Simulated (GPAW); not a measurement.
Computed results, one entry a study.

```json
{"subject": "Quasiparticle gap of K2Se (Fm-3m) in GPAW", "lattice_ang": [[-0.0, 3.838, 3.838], [3.838, -0.0, 3.838], [3.838, 3.838, -0.0]], "atoms": [["K", 0.25, 0.25, 0.25], ["K", 0.75, 0.75, 0.75], ["Se", 0.0, 0.0, 0.0]], "method": "DFT, LDA, plane waves, PAW (and 1 further level or step)", "program": "GPAW 26.7.0", "settings_of_one_run": "cutoff 450 eV, GPAW PAW setups 1.2.1 data release, 2×2×2 k-mesh, nbands 144", "cost": "3 runs, 22 s in all on 4 MPI ranks of Intel Xeon 6975P-C (Granite Rapids), shared host (the runs of this entry)", "notes": "The cell and positions come from the Crystallography Open Database and are kept as given unless a step says otherwise. Limits: no spin-orbit coupling. Bands and cutoff are finite, so the gap is not at the basis limit. The miss can reach some tenths of an eV and take either sign; the mesh is an error of its own. The 2×2×2 mesh is coarse for this cell, which bears on the long-range parts of exchange and screening.", "results": {"lda_gap": "1.90 eV, indirect", "g0w0_gap_on_the_mesh": "3.45 eV", "gw_settings": "2×2×2 mesh, 134 bands, screening to 65 eV, Godby-Needs plasmon pole", "known_limits": "not at the basis limit; no spin-orbit coupling; coarse k mesh"}}
```

[Paths, hosts, dates, memory and timing lines, banners, echoed tables and standing remarks are left out of the program output.]

[Logs are printed without paths, hosts, clocks, repeated set-up lines and the standing remarks that a program may print on its own settings, such as how far it seeks lower states.]

[Runs of the session that timed out or met a known fault of the program may be left out.]

[Hosts, paths, dates, database ids (printed as entryN), source tags and the programs' standing remarks are cut or masked in the printed files.]
